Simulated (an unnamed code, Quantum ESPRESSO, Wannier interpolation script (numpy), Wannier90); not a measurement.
# VRu: anisotropy of the anomalous Hall effect

Aim: see how the Hall vector of VRu follows the direction of the moments.

Program: the unnamed code. Level of theory: PBE, plane waves, spinors with spin–orbit coupling; Wannier interpolation. Results are calculated unless marked as measured.

This is a report of a sequence of runs, with most program output left out.

## (1) The starting structure

The structure is cubic, space group Pm-3m (No. 221). The conventional cell has a = 2.990 Å, b = 2.990 Å, c = 2.990 Å, α = 90.00°, β = 90.00°, γ = 90.00°. Nearest to V lie 8 Ru at 2.59 Å. Nearest to Ru lie 8 V at 2.59 Å. Farther neighbours are not listed.

The cell is taken from the Crystallography Open Database. 

## (2) Self-consistent run, the unnamed code

Without spin–orbit coupling the anomalous Hall conductivity of a collinear magnet vanishes, so the run uses two-component states. It also sets the energy scale for the windows of the Wannier step. With the coupling on, the direction of the moments lowers the symmetry and decides which components may be finite. A path through the zone is solved too, as a test for the model.

Starting order: parallel moments, majority spin along (0.00, 0.00, 1.00).

Input file input.yaml:

```yaml
crystal:
  lattice:
    - [2.99, 0.0, 0.0]
    - [0.0, 2.99, 0.0]
    - [0.0, 0.0, 2.99]
  atoms:
    - { symbol: V, position: [0.5, 0.5, 0.5], spin: 1.5, spin_axis: [0.0, 0.0, 1.0] }
    - { symbol: Ru, position: [0.0, 0.0, 0.0], spin: 1.5, spin_axis: [0.0, 0.0, 1.0] }
kpoints:
  mp_grid: { grid: [7, 7, 7] }
  band_path:
    path:
      - [0.0, 0.0, 0.0]
      - [0.0, 0.5, 0.0]
      - [0.5, 0.5, 0.0]
      - [0.0, 0.0, 0.0]
      - [0.5, 0.5, 0.5]
      - [0.0, 0.5, 0.0]
    npoints: 15
scf:
  occupations: { method: fermi_dirac, width: 0.05 }
  n_extra_bands: 25
  max_iter: 120
hamiltonian:
  xc: pbe
  pseudopotentials: { kind: nc_fr }
magnetization:
  noncollinear: true
  spin_orbit: true
basis:
  ecutwfc: 910.0
output:
  write_bands: true
  eigenvalues: true
checkpoint:
  write: ck
```

Command:

```
dft run input.yaml --threads 2 --pin off --max-ram 6144MiB --backend cpu --events-out ev --progress --plain --runs-dir out
```

Elapsed: 61 s, on 2 threads of Arm Neoverse V2, shared host; peak memory 0.53 GiB; 1.9 min of CPU time.

Numbers from this step:

```
Fermi energy  : 21.15 eV
magnetization : 0.5052 μB
```

The largest moment ends at 0.49 μB, far under the largest typed one.

The cutoff lies under the one recommended for these potentials, to save time; total energies need not be converged at it.

## (3) Wannier functions

Hall sums need up to millions of k-points, far too many to solve directly. Wannier functions carry the Hamiltonian from a coarse mesh to any point. States in the frozen window are kept exactly on the mesh, and the wide outer window gives the s and p orbitals states to project on.

Trial orbitals: V 4s, V 4p, V 3d, Ru 5s, Ru 5p and Ru 4d (36 spinor functions). The windows are counted from the Fermi energy of the run before: outer to 44.2 eV above it, frozen to 3.0 eV.

input.yaml, the sections that differ from step 2:

```yaml
kpoints:
  mp_grid: { grid: [7, 7, 7] }
checkpoint:
  read: ck
  post_process_only: true
output:
  wannier:
    kmesh: [5, 5, 5]
    projections:
      - { species: V, l: s, shell: 4 }
      - { species: V, l: p, shell: 4 }
      - { species: V, l: d, shell: 3 }
      - { species: Ru, l: s, shell: 5 }
      - { species: Ru, l: p, shell: 5 }
      - { species: Ru, l: d, shell: 4 }
    seedname: w
    disentanglement: { window: [12.94, 65.33], frozen_window: [12.94, 24.15] }
# crystal, scf, hamiltonian, magnetization, basis: as in step 2
```

Run time: 86 s. Hardware: 2 threads; peak memory 1.3 GiB; 2.8 min of CPU time.

The run warns that some states missed the solver's threshold; the test on the path below shows whether that reached the model.

The run wrote the overlaps, projections and energies for the next step.

## (4) Berry-phase sums

Now the model is summed over the zone. Several meshes show the convergence; the finer ones use the symmetry of the state to skip equivalent points.

A script picks the subspace from the projections, lowers the spread by a short descent, and takes spin and orbital operators from the orthonormalised projections. Pairs of states closer than 0.02 eV are damped in the spin and orbital sums (the key broadening serves the optics alone). Meshes are rounded to multiples of the Wannier mesh, and the results are averaged over the point group, which imposes its zeros and equalities. The tops of the windows are set anew from the energies on the Wannier mesh. Vectors are given as (σ_yz, σ_zx, σ_xy). The axis is that of the majority spin, which the programs print as a positive magnetization (up less down electrons); the magnetic moment of electrons points against their spin, so papers that count along it give the other sign.

Input file berry.in:

```
seed = w
model = projections
fermi_energy = 21.15091
temperature = 200
threads = 2
electrons = 13
moments = -0.000 0.000 0.493  -0.000 -0.000 -0.047
meshes = 20 20 20  40 40 40  60 60 60
reduce_mesh = true
outer_window = 12.94 65.21
frozen_window = 12.94 24.15
subspace_iterations = 15
spread_steps = 150
start = atomic
broadening = 0.05
plane = -0.0 -0.5 -0.5  0 1 0  0 0 1
plane_points = 61
node_window = 0.2
node_mesh = 14
tight_binding_limit = true
bands_file = bands.tsv
path = 0 0 0  0 0.5 0  0.5 0.5 0  0 0 0  0.5 0.5 0.5  0 0.5 0
check_window = 1.5
```

Command:

```
python berry.py berry.in
```

Elapsed: 1.9 min, on 2 threads; peak memory 0.57 GiB.

Counting electrons on the dense mesh moves the Fermi energy by +22 meV from the typed one; the mesh and smearing of the self-consistent run and the miss of the model all enter. All sums of the script use the moved value.

The model follows the run's bands within 1.5 eV of the Fermi energy to 16 meV r.m.s. and 98 meV at worst, inside the 50 and 400 meV that were set as limits.

On the meshes from coarse to fine the Hall conductivity along the spin axis at 200 K reads -229, -283 and -273 S/cm. The last step changes it by about 4 %.

On the meshes from coarse to fine the spin Hall component z:xy at 200 K reads -3, 35 and 28 (hbar/e) S/cm. The value is small, and the last step changes it by about 8.

T = 200 K, mesh [60, 60, 60]. The anomalous Hall conductivity, xy by shift of the Fermi energy, zero at the neutral filling:

```csv
shift of the Fermi energy (eV),"anomalous Hall conductivity, xy (S/cm)"
-1.50,65.5
-1.40,10.5
-1.30,-42.1
-1.20,78.5
-1.10,32
-1.00,4.4
-0.90,11.1
-0.80,9.3
-0.65,46.8
-0.55,116
-0.45,89.6
-0.35,125
-0.25,-64.3
-0.15,-400
-0.05,-655
0.00,-273
0.05,-158
0.15,-161
0.25,-491
0.35,329
0.45,-261
0.55,-10.5
0.65,73.3
0.80,19.5
0.90,154
1.00,287
1.10,-4.5
1.20,499
1.30,-76.3
1.40,-1019
1.50,-288
```

T = 200 K, mesh [60, 60, 60]. Spin Hall conductivity, z:xy against shift of the Fermi energy, zero at the neutral filling:

```csv
shift of the Fermi energy (eV),"spin Hall conductivity, z:xy ((hbar/e) S/cm)"
-1.50,7.4
-1.35,53.4
-1.20,20.9
-1.05,-15.6
-0.95,-24.9
-0.80,-25.7
-0.65,-52.6
-0.50,-76.2
-0.35,6.2
-0.20,145
-0.05,180
0.00,27.5
0.05,-21.3
0.20,212
0.35,149
0.50,292
0.65,348
0.80,251
0.95,174
1.05,96.4
1.20,2.9
1.35,-109
1.50,-115
```

## (5) SCF on spinors, the unnamed code

The moments are set along another axis, and the chain is run anew.

Starting order: parallel moments, majority spin along (0.58, 0.58, 0.58).

input.yaml, the sections that differ from step 3:

```yaml
crystal:
  lattice:
    - [2.99, 0.0, 0.0]
    - [0.0, 2.99, 0.0]
    - [0.0, 0.0, 2.99]
  atoms:
    - { symbol: V, position: [0.5, 0.5, 0.5], spin: 1.5, spin_axis: [0.57735027, 0.57735027, 0.57735027] }
    - { symbol: Ru, position: [0.0, 0.0, 0.0], spin: 1.5, spin_axis: [0.57735027, 0.57735027, 0.57735027] }
kpoints:
  mp_grid: { grid: [7, 7, 7] }
  band_path:
    path:
      - [0.0, 0.0, 0.0]
      - [0.0, 0.5, 0.0]
      - [0.5, 0.5, 0.0]
      - [0.0, 0.0, 0.0]
      - [0.5, 0.5, 0.5]
      - [0.0, 0.5, 0.0]
    npoints: 15
output:
  write_bands: true
  eigenvalues: true
checkpoint:
  write: ck
# scf, hamiltonian, magnetization, basis: as in step 3
```

Command:

```
dft run input.yaml --threads 2 --pin off --max-ram 6144MiB --backend cpu --events-out ev --progress --plain --runs-dir out
```

Elapsed: 74 s, on 2 threads; peak memory 0.51 GiB.

This step gave:

- Fermi energy: 21.15 eV
- magnetization: 0.5051 μB

The largest moment ends at 0.49 μB, far under the largest typed one.

## (6) The Wannier set

The Wannier step is made anew for this run.

Trial orbitals: V 4s, V 4p, V 3d, Ru 5s, Ru 5p and Ru 4d (36 spinor functions). The windows are counted from the Fermi energy of the run before: outer to 44.2 eV above it, frozen to 3.0 eV.

input.yaml, the sections that differ from step 5:

```yaml
kpoints:
  mp_grid: { grid: [7, 7, 7] }
checkpoint:
  read: ck
  post_process_only: true
output:
  wannier:
    kmesh: [5, 5, 5]
    projections:
      - { species: V, l: s, shell: 4 }
      - { species: V, l: p, shell: 4 }
      - { species: V, l: d, shell: 3 }
      - { species: Ru, l: s, shell: 5 }
      - { species: Ru, l: p, shell: 5 }
      - { species: Ru, l: d, shell: 4 }
    seedname: w
    disentanglement: { window: [12.94, 65.33], frozen_window: [12.94, 24.15] }
# crystal, scf, hamiltonian, magnetization, basis: as in step 5
```

The job ended after 1.9 min (2 threads; peak memory 1.3 GiB).

The run warns that some states missed the solver's threshold; the test on the path below shows whether that reached the model.

The run wrote the overlaps, projections and energies for the next step.

## (7) Interpolation on dense meshes

The script again builds its own model from the overlaps and sums it.

berry.in, as its differences from that of step 4:

```diff
@@ -6,4 +6,4 @@
 electrons = 13
-moments = -0.000 0.000 0.493  -0.000 -0.000 -0.047
-meshes = 20 20 20  40 40 40  60 60 60
+moments = 0.285 0.285 0.285  -0.027 -0.027 -0.027
+meshes = 15 15 15  35 35 35  55 55 55
 reduce_mesh = true
```

Command:

```
python berry.py berry.in
```

Elapsed: 1.7 min, on 2 threads; peak memory 0.57 GiB; 2.6 min of CPU time.

Counting electrons on the dense mesh moves the Fermi energy by +21 meV from the typed one; the mesh and smearing of the self-consistent run and the miss of the model all enter. All sums of the script use the moved value.

The model follows the run's bands within 1.5 eV of the Fermi energy to 16 meV r.m.s. and 87 meV at worst, inside the 50 and 400 meV that were set as limits.

On the meshes from coarse to fine the Hall conductivity along the spin axis at 200 K reads -176, -248 and -251 S/cm. The last step changes it by about 1 %.

T = 200 K, mesh [55, 55, 55]. The anomalous Hall conductivity, yz = zx = xy by shift of the Fermi energy, zero at the neutral filling:

```csv
shift of the Fermi energy (eV),"anomalous Hall conductivity, yz = zx = xy (S/cm)"
-1.50,18.4
-1.40,2.4
-1.35,-39.2
-1.25,8.5
-1.20,18.1
-1.10,5.7
-1.00,-3.9
-0.95,2.4
-0.85,-3
-0.75,-4.3
-0.70,-1.5
-0.60,56.1
-0.55,76.9
-0.45,52.5
-0.35,68.4
-0.30,30.4
-0.20,-124
-0.10,-352
-0.05,-327
0.00,-145
0.05,-149
0.10,-138
0.20,-57.3
0.30,55
0.35,106
0.45,-131
0.55,-276
0.60,-446
0.70,494
0.75,326
0.85,188
0.95,297
1.00,293
1.10,109
1.20,670
1.25,198
1.35,-535
1.40,-944
1.50,-428
```

## (8) Side by side

```csv
run,Hall conductivity along the spin axis (S/cm),"miss along the path near the Fermi energy, r.m.s. (eV)",Hall vector (S/cm),core-minutes
"spin along (0.00, 0.00, 1.00)",-273,0.0155,"(0, 0, -273)",8.7
"spin along (0.58, 0.58, 0.58)",-251,0.0158,"(-145, -145, -145)",9.8
```

## (9) Results

* Hall conductivity along the spin axis, spin along (0.00, 0.00, 1.00): -273 S/cm
* Hall conductivity along the spin axis, spin along (0.58, 0.58, 0.58): -251 S/cm

What this shows: The part along the spin axis is -273 and -251 S/cm for the axes in turn, a spread of 8.1 % of the largest, against a last mesh step of up to 10 S/cm. In doubt for spin along (0.00, 0.00, 1.00): the spin Hall value (its sign changes between the meshes; on the coarsest mesh the averaging over the point group removed a part that isn't small against it). The free energies of the axes agree within 0.05 meV a cell, too close to name an easy axis. Only the intrinsic part is computed; wherever there are carriers, scattering adds side-jump and skew parts of either sign. The moments ended far under the typed ones, so the state and its Hall response may hang strongly on the settings.

[Logs and program files are shortened in this print: banners, set-up blocks, solver, clock and traceback lines can be left out without a mark of their own.]

[Logs are printed without paths, hosts, clocks, repeated set-up lines and the standing remarks that a program may print on its own settings, such as how far it seeks lower states.]

[Hosts, paths, dates, database ids (printed as entryN), source tags and the programs' standing remarks are cut or masked in the printed files.]

[Where a cell is said to come from a database of computed structures, the database is the Materials Project.]

[Lattice constants of own cells that a recipe calls measured were typed without a cited source.]

[This study's Quantum ESPRESSO runs used version 7.5.]
